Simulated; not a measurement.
## BaLiF3 (Pm-3m): V_F, q = +1

Wanted: the geometry of V_F at charge +1 in BaLiF3 (Pm-3m), and the states that it brings. We take a cell of 40 host atoms with 1 F taken out.

Program: an electronic-structure code. Level of theory: plane-wave PAW DFT, PBEsol; relaxation and single points of a defect supercell at fixed charge in a uniform background. Results are calculated unless marked as measured.

## Step 1: Starting point

The cell holds 39 atoms: 8 Ba, 8 Li and 23 F. Cell: a = 7.917 Å, b = 7.917 Å, c = 7.917 Å, α = 90.0°, β = 90.0°, γ = 90.0°. It derives from BaLiF3 (space group Pm-3m). Nearest the centre at fractional (0.250, 0.500, 0.250): Li12 at 1.98 Å, Li2 at 1.98 Å, F13 at 2.80 Å, F14 at 2.80 Å, F32 at 2.80 Å, F18 at 2.80 Å, F9 at 2.80 Å, F3 at 2.80 Å. The cell carries charge +1.

Coordinates:

```xyz
39
Lattice="7.9171 0.0000 0.0000 0.0000 7.9171 0.0000 0.0000 0.0000 7.9171" Properties=species:S:1:pos:R:3 pbc="T T T"
Ba    0.0000    0.0000    0.0000
Li    1.9793    1.9793    1.9793
F     0.0000    1.9793    1.9793
F     1.9793    1.9793    0.0000
F     1.9793    0.0000    1.9793
Ba    0.0000    0.0000    3.9585
Li    1.9793    1.9793    5.9378
F     0.0000    1.9793    5.9378
F     1.9793    1.9793    3.9585
F     1.9793    0.0000    5.9378
Ba    0.0000    3.9585    0.0000
Li    1.9793    5.9378    1.9793
F     0.0000    5.9378    1.9793
F     1.9793    5.9378    0.0000
Ba    0.0000    3.9585    3.9585
Li    1.9793    5.9378    5.9378
F     0.0000    5.9378    5.9378
F     1.9793    5.9378    3.9585
F     1.9793    3.9585    5.9378
Ba    3.9585    0.0000    0.0000
Li    5.9378    1.9793    1.9793
F     3.9585    1.9793    1.9793
F     5.9378    1.9793    0.0000
F     5.9378    0.0000    1.9793
Ba    3.9585    0.0000    3.9585
Li    5.9378    1.9793    5.9378
F     3.9585    1.9793    5.9378
F     5.9378    1.9793    3.9585
F     5.9378    0.0000    5.9378
Ba    3.9585    3.9585    0.0000
Li    5.9378    5.9378    1.9793
F     3.9585    5.9378    1.9793
F     5.9378    5.9378    0.0000
F     5.9378    3.9585    1.9793
Ba    3.9585    3.9585    3.9585
Li    5.9378    5.9378    5.9378
F     3.9585    5.9378    5.9378
F     5.9378    5.9378    3.9585
F     5.9378    3.9585    5.9378
```

Screening for the image-charge correction: ε∞ = 2.68, ε0 = 15.74, from a response run on this crystal (DFPT, PBEsol) at that run's own cell.

The cell's shortest repeat is 7.9 Å.

## Step 2: Relaxation, PBEsol

The atoms start from small random displacements, which break the site symmetry. Forces are taken at the zone centre alone. The cell holds 1 electron fewer than the neutral one, with a uniform background that keeps it neutral on the whole.

qp1.relax/input.yaml reads:

```yaml
crystal:
  lattice:
    - [3.95853372, 0.0, 0.0]
    - [0.0, 3.95853372, 0.0]
    - [0.0, 0.0, 3.95853372]
  atoms:
    - { symbol: Ba, position: [0.0, 0.0, 0.0] }
    - { symbol: Li, position: [0.5, 0.5, 0.5] }
    - { symbol: F, position: [0.0, 0.5, 0.5] }
    - { symbol: F, position: [0.5, 0.5, 0.0] }
    - { symbol: F, position: [0.5, 0.0, 0.5] }
  supercell: [2, 2, 2]
  defects: [{ vacancy: 14 }]
total_charge: 1
basis:
  ecutwfc: 420
  xc_grid: 2
hamiltonian:
  xc: pbesol
  pseudopotentials: { kind: paw, paw: { folder: soft_1 }, xc_functional: pbe }
kpoints:
  mp_grid: { grid: [1, 1, 1] }
scf:
  occupations: { method: fixed }
  max_iter: 60
output:
  forces: true
  charged_corrections: { epsilon: 2.68, static_epsilon: 15.74 }
relax:
  f_tol: 0.03
  max_steps: 80
  random_displacement: { seed: 2831 }
checkpoint:
  write: "../qp1.relax.run"
  compress: false
  write_wavefunctions: true
  write_every: 100000
```

Run with:

```bash
$ dft run input.yaml --threads 4 --pin off --max-ram 15073MiB --backend cpu --events-out ev --progress --plain --runs-dir out
```

Numbers of over 12 decimals in the logs are rounded to 6 here.

Log:

```text
[... repeated set-up lines and file paths are left out, and long positions are rounded to six places ...]
Engine: dft, aarch64-unknown-linux-gnu
Pseudopotentials: kind: paw
Pseudopotential: Ba, paw, valence charge 10, recommended cutoff 420 eV (normal), soft_1/Ba.paw
Pseudopotential: Li, paw, valence charge 3, recommended cutoff 420 eV (normal), soft_1/Li.paw
Pseudopotential: F, paw, valence charge 7, recommended cutoff 420 eV (normal), soft_1/F.paw
Functional definition: PBEsol
  exchange = pbesol_x
  correlation = pbesol_c
Crystal: 39 atoms, lattice volume = 496.241 Å³
Basis set: ecut = 420 eV, 9771 PW (Γ), exchange–correlation on 108×108×108 points (8 copies of the dense FFT grid, shifted against one another)
Bands: 171, of which v1, the nominal top of the filled ones, is band 132 counted from 1 (131 counted from 0)
Symmetry: 1 space group operations
k-points: 1
Non-local potential: Ba, projectors of the file, l = 0: 3, l = 1: 2, l = 2: 2, l = 3: 2
Non-local potential: Li, projectors of the file, l = 0: 3, l = 1: 2, l = 2: 1
Non-local potential: F, projectors of the file, l = 0: 2, l = 1: 2, l = 2: 1
PAW form: soft (Blöchl's): semilocal exchange-correlation on the pseudo side does not see the compensation charge
PAW frozen core: Ba, regenerated for the run's functional, and the local potential with it (the file was generated under x = pbe(κ = 0.804, μ = 0.219515), c = pbe(β = 0.066725))
PAW frozen core: F, regenerated for the run's functional, and the local potential with it (the file was generated under x = pbe(κ = 0.804, μ = 0.219515), c = pbe(β = 0.066725))
PAW one-centre angular grid: Ba, 194 points (default); XC on 64 Gauss nodes
PAW one-centre angular grid: Li, 110 points (default); XC on 64 Gauss nodes
PAW one-centre angular grid: F, 110 points (default); XC on 64 Gauss nodes
Initial density: superposition of atomic densities (chi_scale 0.1, normalization cell, long waves kept (reshape's long-wave potential 0.19 eV rms))
Initial wavefunctions: pseudopotential atomic-orbital guess
Functional: x = pbesol(κ = 0.804, μ = 0.123457), c = pbesol(β = 0.046)
SCF iter   1: F=—  HF=-67036.919115 eV  |F-HF|=—  |Δ(HF+E_count)|=         —  Δρ=1.30e-1  dr2=7.71e1  ethr=3.10e-3  ⟨swp⟩=6.0  Hψ=614  notcnv=0  defer=36
preconditioner: auto → Resta (q_TF=auto, 2.456 Å⁻¹)  ε∞=4.0  [insulator: Δε(μ)=2.191 eV  Ē_g=14.587 eV  n_scr=122 (ndim 8)  ℏωp=25.4 eV  f_vac=0.000  ε∞_Penn≈4.0]
SCF iter   2: F=—  HF=-67017.935021 eV  |F-HF|=—  |Δ(HF+E_count)|=    1.90e1  Δρ=4.82e-2  dr2=8.06e0  ethr=3.10e-3  ⟨swp⟩=4.0  Hψ=379  notcnv=0  defer=36
SCF iter   3: F=—  HF=-67016.389206 eV  |F-HF|=—  |Δ(HF+E_count)|=    1.55e0  Δρ=1.82e-2  dr2=2.43e0  ethr=3.05e-3  ⟨swp⟩=2.0  Hψ=203  notcnv=0  defer=37
SCF iter   4: F=—  HF=-67015.761163 eV  |F-HF|=—  |Δ(HF+E_count)|=   6.28e-1  Δρ=4.54e-3  dr2=1.49e-1  ethr=9.22e-4  ⟨swp⟩=3.0  Hψ=266  notcnv=0  defer=37
SCF iter   5: F=—  HF=-67015.757872 eV  |F-HF|=—  |Δ(HF+E_count)|=   3.29e-3  Δρ=3.45e-3  dr2=3.70e-2  ethr=5.64e-5  ⟨swp⟩=4.0  Hψ=305  notcnv=0  defer=37
SCF iter   6: F=—  HF=-67015.752913 eV  |F-HF|=—  |Δ(HF+E_count)|=   4.96e-3  Δρ=5.88e-4  dr2=2.38e-3  ethr=1.40e-5  ⟨swp⟩=3.0  Hψ=256  notcnv=0  defer=37
SCF iter   7: F=—  HF=-67015.755655 eV  |F-HF|=—  |Δ(HF+E_count)|=   2.74e-3  Δρ=1.82e-4  dr2=2.37e-4  ethr=9.01e-7  ⟨swp⟩=3.0  Hψ=272  notcnv=0  defer=37
SCF iter   8: F=—  HF=-67015.756094 eV  |F-HF|=—  |Δ(HF+E_count)|=   4.39e-4  Δρ=2.28e-4  dr2=1.56e-4  ethr=8.97e-8  ⟨swp⟩=3.0  Hψ=305  notcnv=0  defer=37
SCF iter   9: F=-67015.756102 eV  HF=-67015.756094 eV  |F-HF|=8.06e-6  |Δ(HF+E_count)|=   3.79e-7  Δρ=2.49e-5  dr2=4.05e-6  ethr=8.52e-9  ⟨swp⟩=2.0  Hψ=561  notcnv=0
SCF 1 converged in 9 iterations: F = -67015.756102 eV  dr2 = 4.05e-6
  greatest PAW one-centre occupation: 1.000 electrons in one spin orbital (limit 2), on the Li atom at site 25 (counted from 0), in its partial waves of l = 0
relax step   1: F+E_penalty+E_count = -67015.75610209 eV  Δ(F+E_penalty+E_count) = +0.000e0 eV  max|allowed force component| = 1.170e0 eV/Å  Δτ_max = 0.0000 Å  (9 SCF iters, dr2 threshold 2.25e-5 eV, accepted)
[... the SCF cycles and remarks between the steps are left out from here to the last step ...]
relax step   2: F+E_penalty+E_count = -67016.30046544 eV  Δ(F+E_penalty+E_count) = -5.444e-1 eV  max|allowed force component| = 1.207e0 eV/Å  Δτ_max = 0.1959 Å  (7 SCF iters, dr2 threshold 8.56e-5 eV, accepted)
relax step   3: F+E_penalty+E_count = -67016.83810036 eV  Δ(F+E_penalty+E_count) = -5.376e-1 eV  max|allowed force component| = 5.701e-2 eV/Å  Δτ_max = 0.1476 Å  (7 SCF iters, dr2 threshold 9.11e-5 eV, accepted)
relax step   4: F+E_penalty+E_count = -67016.83810071 eV  Δ(F+E_penalty+E_count) = -3.442e-7 eV  max|allowed force component| = 5.731e-2 eV/Å  Δτ_max = 0.0000 Å  (4 SCF iters, accepted)
SCF iter   1: F=—  HF=-67016.842541 eV  |F-HF|=—  |Δ(HF+E_count)|=         —  Δρ=1.63e-3  dr2=5.65e-3  ethr=6.66e-5  ⟨swp⟩=5.0  Hψ=343  notcnv=0  defer=37
SCF iter   2: F=—  HF=-67016.842095 eV  |F-HF|=—  |Δ(HF+E_count)|=   4.47e-4  Δρ=8.44e-4  dr2=1.48e-3  ethr=2.14e-6  ⟨swp⟩=2.0  Hψ=250  notcnv=0  defer=37
SCF iter   3: F=—  HF=-67016.842030 eV  |F-HF|=—  |Δ(HF+E_count)|=   6.44e-5  Δρ=2.14e-4  dr2=1.53e-4  ethr=5.62e-7  ⟨swp⟩=2.0  Hψ=235  notcnv=0  defer=37
SCF iter   4: F=—  HF=-67016.842006 eV  |F-HF|=—  |Δ(HF+E_count)|=   2.47e-5  Δρ=5.93e-5  dr2=1.56e-5  ethr=5.80e-8  ⟨swp⟩=2.0  Hψ=257  notcnv=0  defer=32
SCF iter   5: F=—  HF=-67016.842861 eV  |F-HF|=—  |Δ(HF+E_count)|=   8.55e-4  Δρ=1.66e-5  dr2=1.12e-6  ethr=5.91e-9  ⟨swp⟩=2.0  Hψ=273  notcnv=0  defer=30
SCF iter   6: F=—  HF=-67016.842861 eV  |F-HF|=—  |Δ(HF+E_count)|=   7.09e-7  Δρ=1.22e-5  dr2=4.35e-7  ethr=4.25e-10  ⟨swp⟩=2.0  Hψ=271  notcnv=0  defer=30
SCF iter   7: F=-67016.842861 eV  HF=-67016.842861 eV  |F-HF|=3.03e-8  |Δ(HF+E_count)|=   6.09e-8  Δρ=2.15e-6  dr2=2.03e-8  ethr=3.79e-11  ⟨swp⟩=2.0  Hψ=562  notcnv=0
SCF 5 converged in 7 iterations: F = -67016.842861 eV  dr2 = 2.03e-8
relax step   5: F+E_penalty+E_count = -67016.84286128 eV  Δ(F+E_penalty+E_count) = -4.761e-3 eV  max|allowed force component| = 3.227e-3 eV/Å  Δτ_max = 0.0311 Å  (7 SCF iters, accepted)
NSCF: frozen V_eff on 1 k-points
the band table was solved once a step of the walk had ended and its energy, with any forces and stress, was formed, with the checks that follow a solve (934 applications of the Hamiltonian). They found nothing against the state; [...]
SCF converged after 7 iterations
Free energy (F): -67016.842861 eV
Harris-Foulkes:  -67016.842861 eV  (|F-HF|=3.03e-8)
Internal energy: -67016.842861 eV  (E = F + TS)
E sigma→0 (E₀):  -67016.842861 eV
Fermi energy:    4.958461 eV
--- Per-component energies (eV) ---
  E_band       = -1156.007568
  E_kinetic    = 5965.667982
  E_local      = -15419.125383  (includes V_loc(G=0)·N_el)
  E_nonlocal   = 2608.845707
  E_hartree    = 5611.365113
  E_xc         = -3405.900969
  E_vxc        = -3392.922438  (∫ρ·V_xc dr)
  E_paw        = -45615.609877  (= ΣΔE_a)
  E_vpaw       = -2141.215275  (= ΣTr[D̂ρ^β])
  E_aug_tail   = 0.018269  (compensation charges beyond the density's cutoff)
  E_ewald      = -16764.291382
  E_core_change = 2.187681  (= ΣΔE_core)
  E_smearing   = -0.000000  (= −TS)
  E_closure    = 0.000000  (closes the sum)
  E_deformation_potential = 18.134403  (in the stress; not in F)
  Σ components = -67016.842861   (vs F -67016.842861, Δ=0.00e0)
--- Forces (eV/Å), atoms counted from 1 ---
  atom   1  Ba     0.00002409    -0.00029977    -0.00015621
  atom   2  Li     0.00010636     0.00165682    -0.00035464
  atom   3  F     -0.00030531     0.00027837    -0.00053279
  atom   4  F      0.00027392     0.00085854    -0.00008984
  atom   5  F     -0.00132877     0.00003501    -0.00085509
  atom   6  Ba    -0.00046566    -0.00023782     0.00069441
  atom   7  Li    -0.00012613     0.00122601    -0.00015373
  atom   8  F      0.00015494     0.00076834     0.00029683
  atom   9  F      0.00036901     0.00025552     0.00005906
  atom  10  F      0.00091355     0.00053390     0.00053981
  atom  11  Ba     0.00202816     0.00053703     0.00093823
  atom  12  Li     0.00026518    -0.00181069     0.00035980
  atom  13  F      0.00014356    -0.00162342     0.00058323
  atom  14  F      0.00024639    -0.00039312    -0.00010943
  atom  15  Ba     0.00053526     0.00060074    -0.00206745
  atom  16  Li     0.00011438    -0.00136993    -0.00022869
  atom  17  F      0.00012149    -0.00043657     0.00011157
  atom  18  F      0.00021566     0.00122168     0.00050707
  atom  19  F      0.00003545    -0.00026780     0.00000081
  atom  20  Ba     0.00055833     0.00016637     0.00042460
  atom  21  Li     0.00019179     0.00128490     0.00013116
  atom  22  F      0.00040959    -0.00188099     0.00022925
  atom  23  F     -0.00073634     0.00156359    -0.00014682
  atom  24  F      0.00110042    -0.00025371    -0.00023868
  atom  25  Ba     0.00019340    -0.00016984     0.00123782
  atom  26  Li     0.00017492     0.00316555     0.00074102
  atom  27  F     -0.00009236     0.00273726    -0.00023191
  atom  28  F     -0.00009081     0.00190850    -0.00020436
  atom  29  F     -0.00109392     0.00004972    -0.00035405
  atom  30  Ba    -0.00198049     0.00041139     0.00137189
  atom  31  Li    -0.00036864    -0.00092098     0.00008473
  atom  32  F      0.00064418     0.00148479    -0.00059390
  atom  33  F      0.00031274    -0.00199532    -0.00001037
  atom  34  F     -0.00129788    -0.00009755     0.00023580
  atom  35  Ba    -0.00102946    -0.00012414    -0.00162941
  atom  36  Li    -0.00035236    -0.00322699     0.00052572
  atom  37  F     -0.00000161    -0.00253829     0.00031428
  atom  38  F      0.00006903    -0.00263920    -0.00034598
  atom  39  F      0.00008812    -0.00044844    -0.00107067
  max |Σ_I F_I| component: 2.02e-5 eV/Å
--- Charged-cell corrections in eV (Makov–Payne, q = +1.000 e, ε = 15.740) ---
  F (periodic)     = -67016.842861  (uncorrected; the corrections below are reported, never added to it)
  E_corr1          = +0.163930  (monopole, q²α_M/2εL)
  F Makov-Payne    = -67016.678932  (F + E_corr1; no measured alignment; for a localised charge, not one spread in a band: unchecked)
  no potential alignment in this run, which stands beside a crystal: run the host's input off dft write-host-input, and read the two finished runs by dft place-levels (neither reads a slab, a wire or a sheet, whose cell leaves a vacuum)
--- Band table (eV) ---
  k-point 0: bands = ["-35.2044", "-35.2017", "-35.1091", "-35.1072", [... 163 left out ...] "15.9247", "16.0366", "16.3747", "16.4202"]
--- Relaxed structure (5 steps of the walk, 5 accepted, 0 SCFs on fresh bases) ---
  F+E_penalty+E_count = -67016.84286128 eV   max|allowed force component| = 3.227e-3 eV/Å
  atoms:
    - { symbol: Ba, position: [-0.001937, -0.000477, -0.001931] }
    - { symbol: Li, position: [0.250189, 0.230315, 0.250136] }
    - { symbol: F, position: [0.008891, 0.265618, 0.250170] }
    - { symbol: F, position: [0.249990, 0.265825, 0.008838] }
    - { symbol: F, position: [0.250745, -0.000483, 0.250321] }
    - { symbol: Ba, position: [-0.001934, -0.000479, 0.502098] }
    - { symbol: Li, position: [0.250080, 0.253755, 0.750095] }
    - { symbol: F, position: [0.000440, 0.246409, 0.750028] }
    - { symbol: F, position: [0.250114, 0.266181, 0.491354] }
    - { symbol: F, position: [0.249776, -0.000530, 0.749901] }
    - { symbol: Ba, position: [-0.007491, 0.499507, -0.007441] }
    - { symbol: Li, position: [0.250165, 0.768720, 0.250097] }
    - { symbol: F, position: [0.008815, 0.733594, 0.249987] }
    - { symbol: F, position: [0.250107, 0.733113, 0.008856] }
    - { symbol: Ba, position: [-0.007461, 0.499505, 0.507688] }
    - { symbol: Li, position: [0.250062, 0.745242, 0.750096] }
    - { symbol: F, position: [0.000442, 0.752614, 0.750134] }
    - { symbol: F, position: [0.249969, 0.732666, 0.491272] }
    - { symbol: F, position: [0.250382, 0.499502, 0.750273] }
    - { symbol: Ba, position: [0.502150, -0.000499, -0.002047] }
    - { symbol: Li, position: [0.750076, 0.253807, 0.250089] }
    - { symbol: F, position: [0.491279, 0.266746, 0.250024] }
    - { symbol: F, position: [0.750167, 0.246167, 0.000452] }
    - { symbol: F, position: [0.749554, -0.000437, 0.250045] }
    - { symbol: Ba, position: [0.502204, -0.000479, 0.502148] }
    - { symbol: Li, position: [0.750143, 0.243852, 0.750080] }
    - { symbol: F, position: [0.499773, 0.245798, 0.750153] }
    - { symbol: F, position: [0.750035, 0.246061, 0.499755] }
    - { symbol: F, position: [0.750466, -0.000478, 0.750171] }
    - { symbol: Ba, position: [0.507675, 0.499508, -0.007492] }
    - { symbol: Li, position: [0.750107, 0.745261, 0.250084] }
    - { symbol: F, position: [0.491294, 0.732379, 0.250154] }
    - { symbol: F, position: [0.750004, 0.752901, 0.000434] }
    - { symbol: F, position: [0.750678, 0.499539, 0.250135] }
    - { symbol: Ba, position: [0.507669, 0.499532, 0.507703] }
    - { symbol: Li, position: [0.750160, 0.755190, 0.750083] }
    - { symbol: F, position: [0.499753, 0.753224, 0.750011] }
    - { symbol: F, position: [0.750134, 0.753013, 0.499757] }
    - { symbol: F, position: [0.749999, 0.499532, 0.750132] }
```

The job ended after 12 s (4 threads of Arm Neoverse V1, shared host; peak memory 0.62 GiB).

Step by step:

| step | energy less that of the first step (eV) | largest force component (eV/Å) |
| --- | --- | --- |
| 1 | 0.0000 | 1.1704 |
| 2 | -0.5444 | 1.2075 |
| 3 | -1.0820 | 0.0570 |
| 4 | -1.0820 | 0.0573 |
| 5 | -1.0868 | 0.0032 |

The atoms that moved most (Å, from the sites as typed, ahead of the random displacement, the mean shift of all atoms taken out):

| atom | dx | dy | dz | length |
| --- | --- | --- | --- | --- |
| F22 | -0.070 | 0.136 | -0.001 | 0.153 |
| F32 | -0.070 | -0.136 | 0.000 | 0.153 |
| Li2 | 0.001 | -0.152 | 0.000 | 0.152 |
| Li12 | 0.000 | 0.152 | 0.000 | 0.152 |
| F18 | -0.001 | -0.133 | -0.070 | 0.151 |
| F9 | 0.000 | 0.132 | -0.069 | 0.149 |
| F14 | 0.000 | -0.130 | 0.069 | 0.147 |
| F4 | -0.001 | 0.129 | 0.069 | 0.146 |

The relaxed structure:

```xyz
39
Lattice="7.9171 0.0000 0.0000 0.0000 7.9171 0.0000 0.0000 0.0000 7.9171" Properties=species:S:1:pos:R:3 pbc="T T T"
Ba   -0.0153   -0.0038   -0.0153
Li    1.9808    1.8234    1.9803
F     0.0704    2.1029    1.9806
F     1.9792    2.1046    0.0700
F     1.9852   -0.0038    1.9818
Ba   -0.0153   -0.0038    3.9751
Li    1.9799    2.0090    5.9386
F     0.0035    1.9508    5.9380
F     1.9802    2.1074    3.8901
F     1.9775   -0.0042    5.9370
Ba   -0.0593    3.9546   -0.0589
Li    1.9806    6.0860    1.9800
F     0.0698    5.8079    1.9792
F     1.9801    5.8041    0.0701
Ba   -0.0591    3.9546    4.0194
Li    1.9798    5.9001    5.9386
F     0.0035    5.9585    5.9389
F     1.9790    5.8006    3.8894
F     1.9823    3.9546    5.9400
Ba    3.9756   -0.0040   -0.0162
Li    5.9384    2.0094    1.9800
F     3.8895    2.1118    1.9795
F     5.9391    1.9489    0.0036
F     5.9343   -0.0035    1.9796
Ba    3.9760   -0.0038    3.9755
Li    5.9389    1.9306    5.9384
F     3.9567    1.9460    5.9390
F     5.9381    1.9481    3.9566
F     5.9415   -0.0038    5.9392
Ba    4.0193    3.9546   -0.0593
Li    5.9386    5.9003    1.9799
F     3.8896    5.7983    1.9805
F     5.9378    5.9608    0.0034
F     5.9432    3.9549    1.9803
Ba    4.0193    3.9548    4.0195
Li    5.9391    5.9789    5.9385
F     3.9566    5.9633    5.9379
F     5.9389    5.9617    3.9566
F     5.9378    3.9548    5.9388
```

The largest force component ends at 0.0032 eV/Å, within the tolerance of 0.03 eV/Å. The energy fell by 1.09 eV, counted from the randomly displaced start.

The atoms nearest to the centre after the run:

| atom | distance (Å) |
| --- | --- |
| Li12 | 2.127 |
| Li2 | 2.135 |
| F32 | 2.652 |
| F18 | 2.654 |
| F14 | 2.655 |
| F22 | 2.657 |
| F13 | 2.658 |
| F9 | 2.660 |
| F4 | 2.661 |
| F3 | 2.662 |

[end of part 1 of 2]

[Logs are printed without paths, hosts, clocks, repeated set-up lines and the standing remarks that a program may print on its own settings, such as how far it seeks lower states.]

[Hosts, paths, dates, database ids (printed as entryN), source tags and the programs' standing remarks are cut or masked in the printed files.]

[A defect's name tells the site on which it was built; relaxed atoms can leave that site.]

[For some hosts the program warned that the k-mesh of the response run may be too coarse for force constants and the static dielectric constant; such warnings are not shown here.]
